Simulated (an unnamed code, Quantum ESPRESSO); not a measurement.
# CeS (Fm-3m): phonons and their coupling to the electrons

Wanted: the coupling constant λ of CeS (Fm-3m) at ambient pressure.

Program: Quantum ESPRESSO 7.5. Level of theory: DFT PBEsol, scalar-relativistic, plane waves, PseudoDojo norm-conserving, 4f in core pseudopotentials. Results are calculated unless marked as measured.

## (1) Starting point

Symmetry: Fm-3m, No. 225, cubic system. The conventional cell has a = 5.778 Å, b = 5.778 Å, c = 5.778 Å, α = 90.00°, β = 90.00°, γ = 90.00°. Nearest to Ce lie 6 S at 2.89 Å. S has 6 Ce at 2.89 Å nearest. Farther neighbours and most contacts between anions are not listed.

## (2) A first look

A cheap run with smearing and empty bands tells whether the crystal has a gap, which decides between fixed occupations and smearing later on.

Contents of probe.in:

```
&CONTROL
  calculation = 'scf'
  prefix      = 'x'
  outdir      = './tmp'
  pseudo_dir  = './pseudo'
  tprnfor     = .true.
  tstress     = .true.
  verbosity   = 'high'
/
&SYSTEM
  ibrav       = 0
  nat         = 2
  ntyp        = 2
  ecutwfc     = 40.0
  input_dft   = 'pbesol'
  occupations = 'smearing'
  smearing    = 'gaussian'
  degauss     = 0.01
/
&ELECTRONS
  conv_thr         = 1.0d-07
  mixing_beta      = 0.7
  electron_maxstep = 100
/
ATOMIC_SPECIES
 Ce    140.1160  Ce.upf
 S      32.0600  S.upf
CELL_PARAMETERS angstrom
    -2.889000000    0.000000000    2.889000000
     0.000000000    2.889000000    2.889000000
    -2.889000000    2.889000000    0.000000000
ATOMIC_POSITIONS crystal
 Ce     0.000000000   0.000000000   0.000000000
 S      0.500000000   0.500000000   0.500000000
K_POINTS automatic
 6 6 6 0 0 0
```

Started as:

```console
OMP_NUM_THREADS=1 mpirun -n 4 pw.x -nk 4 -in probe.in > probe.out
```

The program printed:

```text
[banners, grids, parts of the stress and lines that vanish by symmetry left out]
Program PWSCF v.7.5
     IMPORTANT: XC functional enforced from input :
     Exchange-correlation= PBESOL
                           (   1   4  10   8   0   0   0)
[...]
kinetic-energy cutoff     =      40.0000  Ry
     charge density cutoff     =     160.0000  Ry
     scf convergence threshold =      1.0E-07
[...]
Exchange-correlation= PBESOL
                           (   1   4  10   8   0   0   0)
[...]
48 Sym. Ops., with inversion, found
[...]
(     0          1          0      )
                  (     0          0          1      )
[...]
(  0.0000000  1.0000000  0.0000000 )
                  ( -0.0000000 -0.0000000  1.0000000 )
[...]
(     1          0         -1      )
[...]
( -0.0000000 -1.0000000 -0.0000000 )
[...]
(     0          1         -1      )
                  (     0          1          0      )
[...]
( -1.0000000  0.0000000  0.0000000 )
                  (  0.0000000  1.0000000 -0.0000000 )
[...]
number of k points=    16  Gaussian smearing, width (Ry)=  0.0100
[...]
End of self-consistent calculation
[...]
the Fermi energy is    12.3285 ev
!    total energy              =     -93.68142643 Ry
[...]
convergence has been achieved in   7 iterations
[...]
atom    1 type  1   force =     0.00000000   -0.00000000    0.00000000
     atom    2 type  2   force =     0.00000000    0.00000000   -0.00000000
[...]
Total force =     0.000000     Total SCF correction =     0.000000
[...]
total   stress  (Ry/bohr**3)                   (kbar)     P=        7.34
[...]
XML data file, charge density, pseudopotentials, collected wavefunctions

   JOB DONE.
```

Run time: 1.8 s. Hardware: 4 MPI ranks of Arm Neoverse V1, shared host.

Numbers from this step:

```
volume per atom   : 24.11 Å³
pressure          : 0.734 GPa
gap on the k-mesh : 0 eV
```

No gap opens on this mesh, so smearing is kept; the start stands at 0.73 GPa.

## (3) Relaxing the cell and atoms

The harmonic expansion starts where the forces on the atoms vanish, and stress shifts the frequencies, so cell and atoms are relaxed with tight thresholds.

Contents of relax.in:

```
&CONTROL
  calculation   = 'vc-relax'
  prefix        = 'x'
  outdir        = './tmp'
  pseudo_dir    = './pseudo'
  tprnfor       = .true.
  tstress       = .true.
  forc_conv_thr = 2.0d-05
  etot_conv_thr = 1.0d-07
  nstep         = 40
/
&SYSTEM
  ibrav       = 0
  nat         = 2
  ntyp        = 2
  ecutwfc     = 40.0
  input_dft   = 'pbesol'
  occupations = 'smearing'
  smearing    = 'mv'
  degauss     = 0.02
/
&ELECTRONS
  conv_thr         = 1.0d-11
  mixing_beta      = 0.7
  electron_maxstep = 100
/
&IONS
/
&CELL
  press_conv_thr = 0.2
/
ATOMIC_SPECIES
 Ce    140.1160  Ce.upf
 S      32.0600  S.upf
CELL_PARAMETERS angstrom
    -2.889000000    0.000000000    2.889000000
     0.000000000    2.889000000    2.889000000
    -2.889000000    2.889000000    0.000000000
ATOMIC_POSITIONS crystal
 Ce     0.000000000   0.000000000   0.000000000
 S      0.500000000   0.500000000   0.500000000
K_POINTS automatic
 10 10 10 0 0 0
```

Started as:

```console
OMP_NUM_THREADS=1 mpirun -n 4 pw.x -nk 4 -in relax.in > relax.out
```

The program printed:

```text
[banners, grids, parts of the stress and lines that vanish by symmetry left out]
[banner, memory and clock lines left out]
Program PWSCF v.7.5

[...]
Exchange-correlation= PBESOL
                           (   1   4  10   8   0   0   0)
[...]
kinetic-energy cutoff     =      40.0000  Ry
     charge density cutoff     =     160.0000  Ry
     scf convergence threshold =      1.0E-11
[...]
energy convergence thresh.=      1.0E-07
     force convergence thresh. =      2.0E-05
     press convergence thresh. =      2.0E-01
     Exchange-correlation= PBESOL
                           (   1   4  10   8   0   0   0)
[...]
48 Sym. Ops., with inversion, found
[...]
number of k points=    47  Marzari-Vanderbilt smearing, width (Ry)=  0.0200
[...]
End of self-consistent calculation
[...]
the Fermi energy is    12.2347 ev
!    total energy              =     -93.67895844 Ry
[...]
convergence has been achieved in  11 iterations
[...]
atom    1 type  1   force =    -0.00000000    0.00000000    0.00000000
     atom    2 type  2   force =     0.00000000   -0.00000000   -0.00000000
     Total force =     0.000000     Total SCF correction =     0.000000
[...]
total   stress  (Ry/bohr**3)                   (kbar)     P=        8.25
[...]
number of bfgs steps    =   0
[...]
CELL_PARAMETERS (angstrom)
[...]
ATOMIC_POSITIONS (crystal)
Ce              -0.0000000000        0.0000000000        0.0000000000
S                0.5000000000        0.5000000000        0.5000000000
[...]
New effective cutoffs (rho, wfc):  159.49   39.88
[...]
End of self-consistent calculation
[...]
the Fermi energy is    12.1795 ev
!    total energy              =     -93.67901616 Ry
[...]
convergence has been achieved in   5 iterations
[...]
atom    1 type  1   force =    -0.00000000    0.00000000    0.00000000
     atom    2 type  2   force =     0.00000000   -0.00000000   -0.00000000
     Total force =     0.000000     Total SCF correction =     0.000000
[...]
total   stress  (Ry/bohr**3)                   (kbar)     P=        4.16
[...]
number of bfgs steps    =   1
[...]
CELL_PARAMETERS (angstrom)
[...]
ATOMIC_POSITIONS (crystal)
Ce               0.0000000000        0.0000000000        0.0000000000
S                0.5000000000        0.5000000000        0.5000000000
[...]
New effective cutoffs (rho, wfc):  159.04   39.76
[...]
End of self-consistent calculation
[...]
the Fermi energy is    12.1233 ev
!    total energy              =     -93.67903623 Ry
[...]
convergence has been achieved in   7 iterations
[...]
atom    1 type  1   force =     0.00000000    0.00000000    0.00000000
     atom    2 type  2   force =     0.00000000    0.00000000    0.00000000
     Total force =     0.000000     Total SCF correction =     0.000000
[...]
total   stress  (Ry/bohr**3)                   (kbar)     P=        0.06
[...]
number of bfgs steps    =   2
[...]
small trust_radius: resetting bfgs history
[...]
CELL_PARAMETERS (angstrom)
[...]
ATOMIC_POSITIONS (crystal)
Ce              -0.0000000000        0.0000000000        0.0000000000
S                0.5000000000        0.5000000000        0.5000000000
[...]
New effective cutoffs (rho, wfc):  159.03   39.76
[...]
End of self-consistent calculation
[...]
the Fermi energy is    12.1229 ev
!    total energy              =     -93.67903623 Ry
[...]
convergence has been achieved in   4 iterations
[...]
atom    1 type  1   force =     0.00000000   -0.00000000    0.00000000
     atom    2 type  2   force =     0.00000000    0.00000000   -0.00000000
     Total force =     0.000000     Total SCF correction =     0.000000
[...]
total   stress  (Ry/bohr**3)                   (kbar)     P=        0.03
[...]
bfgs converged in   4 scf cycles and   3 bfgs steps
[...]
End of BFGS Geometry Optimization
     Final enthalpy           =     -93.6790362301 Ry
     File ./tmp/x.bfgs deleted, as requested
[...]
CELL_PARAMETERS (angstrom)
[...]
ATOMIC_POSITIONS (crystal)
Ce              -0.0000000000        0.0000000000        0.0000000000
S                0.5000000000        0.5000000000        0.5000000000
[...]
Final scf calculation at the relaxed structure.
[...]
kinetic-energy cutoff     =      40.0000  Ry
     charge density cutoff     =     160.0000  Ry
     scf convergence threshold =      1.0E-13
[...]
press convergence thresh. =      2.0E-01
     Exchange-correlation= PBESOL
                           (   1   4  10   8   0   0   0)
[...]
48 Sym. Ops., with inversion, found
[...]
number of k points=    47  Marzari-Vanderbilt smearing, width (Ry)=  0.0200
[...]
c_bands:  1 eigenvalues not converged
     c_bands:  1 eigenvalues not converged
     c_bands:  1 eigenvalues not converged
     c_bands:  1 eigenvalues not converged
[...]
End of self-consistent calculation
[...]
the Fermi energy is    12.1229 ev
!    total energy              =     -93.67908633 Ry
[...]
convergence has been achieved in  12 iterations
[...]
atom    1 type  1   force =     0.00000000    0.00000000    0.00000000
     atom    2 type  2   force =     0.00000000    0.00000000   -0.00000000
     Total force =     0.000000     Total SCF correction =     0.000000
[...]
total   stress  (Ry/bohr**3)                   (kbar)     P=        0.25
[...]
XML data file, charge density, pseudopotentials, collected wavefunctions
```

The job ended after 14 s (4 MPI ranks; 55 s of CPU time).

Step by step:

```csv
step,energy less that of the first step (eV),largest force (eV/Å),pressure (GPa),volume (Å³)
1,0.0000,0.0000,0.82,48.23
2,-0.0008,0.0000,0.42,48.43
3,-0.0011,0.0000,0.01,48.64
4,-0.0011,0.0000,0.00,48.64
5,-0.0017,0.0000,0.03,48.64
```

```csv
"conventional cell, symmetrised",before,after,change
a (Å),5.778,5.794,+0.3 %
b (Å),5.778,5.794,+0.3 %
c (Å),5.778,5.794,+0.3 %
volume (Å³/atom),24.11,24.32,+0.9 %
```

The relaxed structure:

```cif
data_structure
_symmetry_space_group_name_H-M 'P 1'
_symmetry_Int_Tables_number 1
_cell_length_a 4.0973
_cell_length_b 4.0973
_cell_length_c 4.0973
_cell_angle_alpha 60.000
_cell_angle_beta 60.000
_cell_angle_gamma 60.000
_cell_volume 48.64
loop_
_atom_site_label
_atom_site_type_symbol
_atom_site_fract_x
_atom_site_fract_y
_atom_site_fract_z
_atom_site_occupancy
Ce1 Ce 0.00000 0.00000 0.00000 1
S2 S 0.50000 0.50000 0.50000 1
```

The last row of the table of steps is pw.x's closing run on a basis chosen anew for the final cell, so its energy can jump.

Read from the output:

```yaml
volume_per_atom: 24.32 Å³
pressure: 0.02500 GPa
```

The volume changes by +0.9 % from the cell with which this run began.

## (4) Self-consistent run for the response

Perturbation theory inherits every error of the wavefunctions, so the threshold is set near the limit of the arithmetic. Smearing stays on, as the first look found no gap above 0.3 eV.

Contents of scf.in:

```
&CONTROL
  calculation = 'scf'
  prefix      = 'x'
  outdir      = './tmp'
  pseudo_dir  = './pseudo'
  tprnfor     = .true.
  tstress     = .true.
/
&SYSTEM
  ibrav       = 0
  nat         = 2
  ntyp        = 2
  ecutwfc     = 40.0
  input_dft   = 'pbesol'
  occupations = 'smearing'
  smearing    = 'mv'
  degauss     = 0.02
/
&ELECTRONS
  conv_thr         = 1.0d-12
  mixing_beta      = 0.7
  electron_maxstep = 100
/
ATOMIC_SPECIES
 Ce    140.1160  Ce.upf
 S      32.0600  S.upf
CELL_PARAMETERS angstrom
    -2.897218249    0.000000000    2.897218249
     0.000000000    2.897218249    2.897218249
    -2.897218249    2.897218249    0.000000000
ATOMIC_POSITIONS crystal
 Ce     0.000000000   0.000000000   0.000000000
 S      0.500000000   0.500000000   0.500000000
K_POINTS automatic
 12 12 12 0 0 0
```

Started as:

```console
OMP_NUM_THREADS=1 mpirun -n 4 pw.x -nk 4 -in scf.in > scf.out
```

The program printed:

```text
[banners, grids, parts of the stress and lines that vanish by symmetry left out]
[banner, memory and clock lines left out]
Program PWSCF v.7.5

[...]
Exchange-correlation= PBESOL
                           (   1   4  10   8   0   0   0)
[...]
kinetic-energy cutoff     =      40.0000  Ry
     charge density cutoff     =     160.0000  Ry
     scf convergence threshold =      1.0E-12
[...]
Exchange-correlation= PBESOL
                           (   1   4  10   8   0   0   0)
[...]
48 Sym. Ops., with inversion, found
[...]
number of k points=    72  Marzari-Vanderbilt smearing, width (Ry)=  0.0200
[...]
End of self-consistent calculation
[...]
the Fermi energy is    12.0737 ev
!    total energy              =     -93.67938191 Ry
[...]
convergence has been achieved in  12 iterations
[...]
atom    1 type  1   force =     0.00000000    0.00000000   -0.00000000
     atom    2 type  2   force =    -0.00000000   -0.00000000    0.00000000
     Total force =     0.000000     Total SCF correction =     0.000000
[...]
total   stress  (Ry/bohr**3)                   (kbar)     P=       -0.17
[...]
XML data file, charge density, pseudopotentials, collected wavefunctions
```

It took 6.3 s on 4 MPI ranks; 25 s of CPU time.

Read from the output:

* pressure: -0.017 GPa

The cell stands at -0.017 GPa, close enough for phonons.

## (5) Levels on a dense mesh

The coupling is a sum over pairs of states at the Fermi level and needs a much denser mesh than the density does.

scf_fit.in, as its differences from scf.in of step 4:

```diff
@@ -17,5 +17,6 @@
   degauss     = 0.02
+  la2F        = .true.
 /
 &ELECTRONS
-  conv_thr         = 1.0d-12
+  conv_thr         = 1.0d-10
   mixing_beta      = 0.7
@@ -34,2 +35,2 @@
 K_POINTS automatic
- 12 12 12 0 0 0
+ 24 24 24 0 0 0
```

Started as:

```console
OMP_NUM_THREADS=1 mpirun -n 4 pw.x -nk 4 -in scf_fit.in > scf_fit.out
```

The program printed:

```text
[banners, grids, parts of the stress and lines that vanish by symmetry left out]
[banner, memory and clock lines left out]
Program PWSCF v.7.5

[...]
Exchange-correlation= PBESOL
                           (   1   4  10   8   0   0   0)
[...]
kinetic-energy cutoff     =      40.0000  Ry
     charge density cutoff     =     160.0000  Ry
     scf convergence threshold =      1.0E-10
[...]
Exchange-correlation= PBESOL
                           (   1   4  10   8   0   0   0)
[...]
48 Sym. Ops., with inversion, found
[...]
number of k points=   413  Marzari-Vanderbilt smearing, width (Ry)=  0.0200
[...]
c_bands:  1 eigenvalues not converged
[...]
End of self-consistent calculation
[...]
the Fermi energy is    12.0877 ev
!    total energy              =     -93.67924029 Ry
[...]
convergence has been achieved in  10 iterations
[...]
atom    1 type  1   force =     0.00000000    0.00000000    0.00000000
     atom    2 type  2   force =    -0.00000000   -0.00000000   -0.00000000
     Total force =     0.000000     Total SCF correction =     0.000000
[...]
total   stress  (Ry/bohr**3)                   (kbar)     P=        0.04
[...]
XML data file, charge density, pseudopotentials, collected wavefunctions
```

Run time: 28 s. Hardware: 4 MPI ranks; 1.9 min of CPU time.

Read from the output:

* pressure: 0.004 GPa

## (6) Ground state

The run on the dense mesh left its levels for the electron-phonon sums; ph.x needs the ground state on the coarse mesh, so pw.x runs once more in the same folder.

scf.in is that of step 4.

Started as:

```console
OMP_NUM_THREADS=1 mpirun -n 4 pw.x -nk 4 -in scf.in > scf.out
```

The program printed:

```text
[banners, grids, parts of the stress and lines that vanish by symmetry left out]
[banner, memory and clock lines left out]
Program PWSCF v.7.5

[...]
Exchange-correlation= PBESOL
                           (   1   4  10   8   0   0   0)
[...]
kinetic-energy cutoff     =      40.0000  Ry
     charge density cutoff     =     160.0000  Ry
     scf convergence threshold =      1.0E-12
[...]
Exchange-correlation= PBESOL
                           (   1   4  10   8   0   0   0)
[...]
48 Sym. Ops., with inversion, found
[...]
number of k points=    72  Marzari-Vanderbilt smearing, width (Ry)=  0.0200
[...]
End of self-consistent calculation
[...]
the Fermi energy is    12.0737 ev
!    total energy              =     -93.67938191 Ry
[...]
convergence has been achieved in  12 iterations
[...]
atom    1 type  1   force =     0.00000000    0.00000000   -0.00000000
     atom    2 type  2   force =    -0.00000000   -0.00000000    0.00000000
     Total force =     0.000000     Total SCF correction =     0.000000
[...]
total   stress  (Ry/bohr**3)                   (kbar)     P=       -0.17
[...]
XML data file, charge density, pseudopotentials, collected wavefunctions
```

Wall time 6.5 s (4 MPI ranks); 26 s of CPU time.

Read from the output:

```
pressure : -0.017 GPa
```

(Continued in part 2 of 4.)

[Host names and launcher messages were left out of these logs when they were recorded.]

[Logs are printed without paths, hosts, clocks, repeated set-up lines and the standing remarks that a program may print on its own settings, such as how far it seeks lower states.]

[Hosts, paths, dates, database ids (printed as entryN), source tags and the programs' standing remarks are cut or masked in the printed files.]
